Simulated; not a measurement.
# Optical response of a layer of MgBr2 (model structure), part 2 of 2

A sheet has no bulk dielectric constant, so the results for MgBr2 (model structure) are given per area. The structure is a model built here, which may or may not match a known phase.

DFT, PBE, plane-wave PAW, default files, scalar-relativistic, independent-particle optical response without local fields.

So far. Step 3 (Ground state and bands): There is a gap, 4.76 eV on the path, so no carriers' term is needed.

## Step 4: Spectrum

With the density converged, the vertical transitions are summed over the zone.

This step: DFT, PBE, plane-wave PAW, default files, scalar-relativistic, independent-particle optical response without local fields.

input.yaml

```yaml
crystal:
  lattice:
    - [3.88418671, 2.9e-09, 0.0]
    - [1.9420933525, 3.3638043654, 0.0]
    - [0.0, 0.0, 18.01]
  atoms:
    - { symbol: Br, position: [0.6666666667, 0.6666666667, 0.4163276448] }
    - { symbol: Br, position: [0.3333333333, 0.3333333333, 0.5836723552] }
    - { symbol: Mg, position: [0.0, 0.0, 0.5] }
kpoints:
  mp_grid: { grid: [7, 7, 1] }
scf:
  occupations: { method: fixed }
hamiltonian:
  xc: pbe
  pseudopotentials: { kind: paw }
output:
  optics:
    e_range: [0, 15]
    de: 0.05
    sigma: 0.1
    nscf_kmesh: { grid: [18, 18, 1] }
    bands: { spectra_wanted_up_to: 15 }
```

On the command line:

```bash
> dft run input.yaml --threads 4 --pin off --max-ram 8192MiB --backend cpu --events-out ev --progress --plain --runs-dir out
```

Numbers of over 12 decimals in the logs are rounded to 6 here.

Output:

```text
[...]
Crystal: 3 atoms, lattice volume = 235.312 Å³
Basis set: ecut = 420 eV, 4693 PW (Γ)
Bands: 16, of which v1, the nominal top of the filled ones, is band 12 counted from 1 (11 counted from 0)
Symmetry: 12 space group operations
[...]
k-points: 8 of 49
[...]
SCF iter   1: F=—  HF=-7494.686301 eV  |F-HF|=—  |Δ(HF+E_count)|=         —  Δρ=4.45e-4  dr2=5.49e-4  ethr=1.77e-3  ⟨swp⟩=6.6  Hψ=750  notcnv=0  defer=15
[...]
SCF iter   8: F=-7494.686489 eV  HF=-7494.686489 eV  |F-HF|=2.73e-12  |Δ(HF+E_count)|=  7.55e-11  Δρ=1.33e-8  dr2=7.20e-13  ethr=1.00e-12  ⟨swp⟩=11.4  Hψ=710  notcnv=0
SCF 1 converged in 8 iterations: F = -7494.686489 eV  dr2 = 7.20e-13
[...]
output.optics: what the bands over the 53 summed would add to eps1, eps2 and the energy-loss function is held between a lower and an upper bound (7 Lanczos steps). eps1, eps2 and their loss function (loss_summed_bands) are given on every row as the summed bands alone make them. Along an axis, on a row where the two bounds hold the loss function to about 1 % of the greater of itself and 0.5 % of |1/eps|, its cell (loss_completed) is given, with the completed eps1 and eps2 that it is formed of (a cell that is left empty reads nan in the table and null in the record). The two bounds hold it so along every axis on all 301 rows up to 15.000 eV. [rest of the remark cut]
SCF converged after 8 iterations
Free energy (F): -7494.686489 eV
[...]
Internal energy: -7494.686489 eV  (E = F + TS)
E sigma→0 (E₀):  -7494.686489 eV
Fermi energy:    -4.053385 eV
[...]
--- Band table (eV; the first three rows and the last of 8) ---
  k-point 0: bands = [... 8 lower, -4.3681, -4.3681, -4.0534, -4.0534, 0.7111, 1.9663, 3.1144, 3.1317]
  k-point 1: bands = [... 8 lower, -4.5783, -4.5425, -4.3199, -4.1088, 1.3774, 2.6103, 3.2684, 3.3441]
  k-point 2: bands = [... 8 lower, -5.2158, -4.8582, -4.3604, -4.2714, 1.9216, 2.6990, 3.6218, 4.0392]
  k-point 7: bands = [... 8 lower, -6.0857, -5.4700, -4.7373, -4.4763, 2.2793, 3.9280, 4.2112, 5.1510]
```

Wall time 19 s (4 threads of AMD EPYC 7R13 (Zen 3), shared host); peak memory 1.2 GiB; 72 s of CPU time.

This step gave:

| Property | Result |
| --- | --- |
| static polarisability along x | 1.420 Å |
| onset (0.5 % absorbance, or the direct gap if higher) | 4.764 eV |
| strongest absorbance peak | 9.936 eV |
| peak absorbance | 19.37 % |
| least direct gap on the mesh | 4.764 eV |
| bands summed | 53 |
| spectra valid up to | 21.08 eV |
| program's estimate of the k-sum error in Im epsilon | 0.06 % |
| electrons in the f-sum | 15.20 |

The absorbance of the free sheet, E ∥ x or y has structure finer than the step of the table below, so its rows give means over 0.5 eV, whole bins alone (the curve runs from 0 to 15 eV). Peaks (eV: height): 7.20: 18.7, 8.10: 13.9, 8.60: 17.2, 9.15: 17.3, 9.95: 19.3.

Table of absorbance of the free sheet, E ∥ x or y by photon energy; means over each step:

| photon energy (eV) | absorbance of the free sheet, E ∥ x or y (%) |
| --- | --- |
| 4.0 | 0 |
| 4.5 | 0.118 |
| 5.0 | 2.25 |
| 5.5 | 2.36 |
| 6.0 | 2.97 |
| 6.5 | 9.44 |
| 7.0 | 16.1 |
| 7.5 | 13.5 |
| 8.0 | 12.0 |
| 8.5 | 13.7 |
| 9.0 | 15.0 |
| 9.5 | 14.8 |
| 10.0 | 17.4 |
| 10.5 | 10.1 |
| 11.0 | 6.71 |
| 11.5 | 6.80 |
| 12.0 | 6.83 |
| 12.5 | 6.41 |
| 13.0 | 5.81 |
| 13.5 | 4.36 |
| 14.0 | 3.20 |
| 14.5 | 2.78 |

The Im polarisability per area, E ∥ x or y has structure finer than the step of the table below, so its rows give means over 0.5 eV, whole bins alone (the curve runs from 0 to 15 eV). Peaks (eV: height): 7.20: 5.08, 8.05: 3.16, 8.60: 3.84, 9.15: 3.64, 9.95: 3.85.

The Im polarisability per area, E ∥ x or y by photon energy; means over each step:

| photon energy (eV) | Im polarisability per area, E ∥ x or y (Å) |
| --- | --- |
| 4.0 | 0 |
| 4.5 | 0.0397 |
| 5.0 | 0.725 |
| 5.5 | 0.692 |
| 6.0 | 0.803 |
| 6.5 | 2.58 |
| 7.0 | 4.35 |
| 7.5 | 3.32 |
| 8.0 | 2.70 |
| 8.5 | 2.97 |
| 9.0 | 3.10 |
| 9.5 | 2.89 |
| 10.0 | 3.37 |
| 10.5 | 1.70 |
| 11.0 | 1.03 |
| 11.5 | 0.999 |
| 12.0 | 0.963 |
| 12.5 | 0.862 |
| 13.0 | 0.750 |
| 13.5 | 0.532 |
| 14.0 | 0.372 |
| 14.5 | 0.310 |

Table of Re polarisability per area, E ∥ x or y by photon energy:

photon energy (eV), Re polarisability per area, E ∥ x or y (Å) and a bar from the least value:
```
      0.0       1.42 ###############
      0.5       1.43 ###############
      1.0       1.44 ###############
      1.5       1.47 ###############
      2.0       1.52 ###############
      2.5       1.58 ################
      3.0       1.67 ################
      3.5       1.79 #################
      4.0       1.98 ##################
      4.5       2.36 ###################
      5.0       2.46 ####################
      5.5       2.51 ####################
      6.0       3.13 #######################
      6.5       4.84 ##############################
      7.0       2.39 ###################
      7.5      -0.07 #########
      8.0       1.07 ##############
      8.5       1.34 ###############
      9.0       0.44 ###########
      9.5      -0.15 ########
     10.0      -1.76 #
     10.5      -2.02 
     11.0      -1.38 ###
     11.5      -0.92 #####
     12.0      -1.03 ####
     12.5      -0.82 #####
     13.0      -1.11 ####
     13.5      -0.99 #####
     14.0      -0.85 #####
     14.5      -0.69 ######
     15.0      -0.54 ######
```

## Step 5: Static response with local fields

Perturbation theory gives the static response with local fields and the functional's kernel, and it needs no empty bands.

This step: DFT, PBE, plane-wave PAW, default files, scalar-relativistic, static field response by perturbation theory with local fields.

input.yaml, the sections that differ from step 4:

```yaml
crystal:
  lattice:
    - [3.88418671, 2.9e-09, 0.0]
    - [1.9420933525, 3.3638043654, 0.0]
    - [0.0, 0.0, 18.01]
  atoms:
    - { symbol: Br, position: [0.6666666667, 0.6666666667, 0.4163276448] }
    - { symbol: Br, position: [0.3333333333, 0.3333333333, 0.5836723552] }
    - { symbol: Mg, position: [0.0, 0.0, 0.5] }
  periodic: [true, true, false]
dielectric: {}
# kpoints, scf, hamiltonian: as in step 4
# output: removed
```

Output:

```text
[...]
Warning: crystal.symmetry: narrowed to the stabiliser of the run's FFT grids — unitary ops 12 → 6. A dielectric: run reduces its k-points by its symmetry operations and, unless it solves one direction alone, fills in the field directions that it does not solve by them, which is exact only for operations that map its FFT grids onto themselves: under any other, a row that it fills in would bear another direction's share of the grids' error, or an atom's Born charges a like atom's. Excluded: 6 operations. The run can therefore solve more perturbations, solve them on more k-points, or both, and cost more. [rest of the remark cut]
[...]
Crystal: 3 atoms, lattice volume = 389.719 Å³
Basis set: ecut = 420 eV, 7695 PW (Γ), exchange–correlation on 54×54×400 points (8 copies of the dense FFT grid, shifted against one another)
Bands: 16, of which v1, the nominal top of the filled ones, is band 12 counted from 1 (11 counted from 0)
Symmetry: 12 space group operations
k-points: 16 of 49 (irreducible under 2 space group operations, time reversal used)
[...]
SCF iter   1: F=—  HF=-7494.685161 eV  |F-HF|=—  |Δ(HF+E_count)|=         —  Δρ=3.10e-4  dr2=4.58e-4  ethr=1.77e-3  ⟨swp⟩=8.2  Hψ=1756  notcnv=0  defer=34
[...]
SCF iter   9: F=-7494.686449 eV  HF=-7494.686449 eV  |F-HF|=6.37e-12  |Δ(HF+E_count)|=  1.78e-10  Δρ=9.14e-9  dr2=3.77e-13  ethr=1.00e-12  ⟨swp⟩=1.2  Hψ=675  notcnv=0
SCF 1 converged in 9 iterations: F = -7494.686449 eV  dr2 = 3.77e-13
[...]
DFPT response loops at Γ: preconditioner auto → none (the input reference at scf.mixing.eps_inf says where Resta's filter doesn't serve); β = 0.50; Broyden in place of MSR1
── the response to a field inside a basis, on 8×8×1 k-points: an SCF that follows is theirs, and a resumed run solves both again ──
Bands: 13, of which v1, the nominal top of the filled ones, is band 12 counted from 1 (11 counted from 0)
k-points: 20 of 64 (irreducible under 2 space group operations, time reversal used)
[...]
Eigensolver: Dense (20 Hₖ)
SCF iter   1: F=—  HF=-7494.683754 eV  |F-HF|=—  |Δ(HF+E_count)|=         —  Δρ=3.05e-5  dr2=1.05e-6  ethr=1.00e-1
[...]
SCF iter   3: F=-7494.683757 eV  HF=-7494.683757 eV  |F-HF|=7.94e-8  |Δ(HF+E_count)|=   8.07e-7  Δρ=2.46e-6  dr2=9.38e-8  ethr=1.12e-9
SCF 1 converged in 3 iterations: F = -7494.683757 eV  dr2 = 9.38e-8
[...]
SCF converged after 9 iterations
Free energy (F): -7494.686449 eV
[...]
Internal energy: -7494.686449 eV  (E = F + TS)
E sigma→0 (E₀):  -7494.686449 eV
Fermi energy:    -7.421050 eV
[...]
--- Band table (eV; the first three rows and the last of 16) ---
  k-point 0: bands = [... 8 lower, -7.7358, -7.7358, -7.4211, -7.4211, -2.6564, -1.4019 (-1.4019°), -0.3101, -0.1670]
  k-point 1: bands = [... 8 lower, -7.9460, -7.9101, -7.6876, -7.4765, -1.9900, -0.7596 (-0.7596°), -0.1021, -0.0191]
  k-point 2: bands = [... 8 lower, -8.5835, -8.2258, -7.7281, -7.6391, -1.4461, -0.6685 (-0.6685°), 0.2457, 0.7058]
  k-point 15: bands = [... 8 lower, -9.4533, -8.8377, -8.1049, -7.8439, -1.0884, 0.5602, 0.8436, 1.7843]
  ° read free of the cell's end (the report's vacuum.weakly_bound_levels)
--- Dielectric response (ions clamped): 3 representative field directions + reference, inside a basis on a mesh of 64 k-points (Σ response iterations 15) ---
  ε∞ (high-frequency dielectric tensor):
        1.526091     0.000000    -0.000000
        0.000000     1.526091     0.000000
       -0.000000     0.000000     1.146162
  α∞ (the layer's polarisability for a field applied outside it; Å, Gaussian; ε∞ is over the cell's 29.828 Å):
        1.248738     0.000000    -0.000000
        0.000000     1.248738     0.000000
       -0.000000     0.000000     0.346932
  Born effective charges Z* (e; rows j = field, columns β = displacement):
    site 0:
        -1.19036    0.00000    0.00000
         0.00000   -1.19036   -0.00000
         0.00000   -0.00000   -0.24365
    site 1:
        -1.19036   -0.00000    0.00000
        -0.00000   -1.19036   -0.00000
         0.00000   -0.00000   -0.24365
    site 2:
         2.38072   -0.00000   -0.00000
        -0.00000    2.38072    0.00000
        -0.00000    0.00000    0.48730
  Z* charge neutrality: 1.694e-3 e pre-enforcement
  solved inside a basis spanned on kpoints, on 8×8×1 k-points, its susceptibility summed on 12×12×1: ε∞ is read to err by 2.3e-3, Z* by 1.2e-2 e (field_mesh: kpoints solves on kpoints); Z* is corrected for what the basis lacks
```

Run time: 28 s. Hardware: 4 threads; peak memory 1 GiB.

Read-outs, printed or worked out from the files:

* static polarisability along x: 1.249 Å

Polarisability per area with local fields (Å):

```
1.25 0.00 0.00
0.00 1.25 0.00
0.00 0.00 0.35
```

Diagonal elements. Born, by row:

| atom | Z*xx (e) | Z*yy (e) | Z*zz (e) |
| --- | --- | --- | --- |
| Br1 | -1.19 | -1.19 | -0.244 |
| Br2 | -1.19 | -1.19 | -0.244 |
| Mg3 | 2.381 | 2.381 | 0.487 |

The principal values of the polarisability per area with local fields are 0.35, 1.25 and 1.25 Å.

## Step 6: What came out

```
gap on the path                                                   : 4.76 eV
least direct gap on the path                                      : 4.76 eV
static polarisability along x                                     : 1.42 Å
onset (0.5 % absorbance, or the direct gap if higher)             : 4.76 eV
strongest absorbance peak                                         : 9.94 eV
peak absorbance                                                   : 19.4 %
static polarisability along x (static response with local fields) : 1.25 Å
```

**Reading.** At this level (PBE, independent particles) the MgBr2 sheet has a static in-plane polarisability of 1.42 Å (1.25 Å with local fields) and absorbs 0.0 % of green light at normal incidence. The gap on the path is direct, 4.76 eV. Lines 0.1 eV wide carry a tail of absorption under the direct gap, past the threshold already at 4.70 eV. In the base run the highest peak of the absorbance is 19.4 % of normally incident light, at 9.94 eV (E ∥ x, up to 15 eV). With local fields and the functional's kernel the static response is 1.25 against 1.42 for independent particles (-12 %). In the base spectrum excitons and phonon-assisted transitions are missing, and so are local fields; PBE gaps are as a rule too small, which pulls the onset down and the polarisability up. In the base run ε includes the program's bounded estimate of what the bands above those summed add. In the base run the cell is 18.0 Å high, and the in-plane polarisability is (ε − 1) times that height over 4π; a run in another cell uses its own height.

[Logs are printed without paths, hosts, clocks, repeated set-up lines and the standing remarks that a program may print on its own settings, such as how far it seeks lower states.]

[Hosts, paths, dates, database ids (printed as entryN), source tags and the programs' standing remarks are cut or masked in the printed files.]
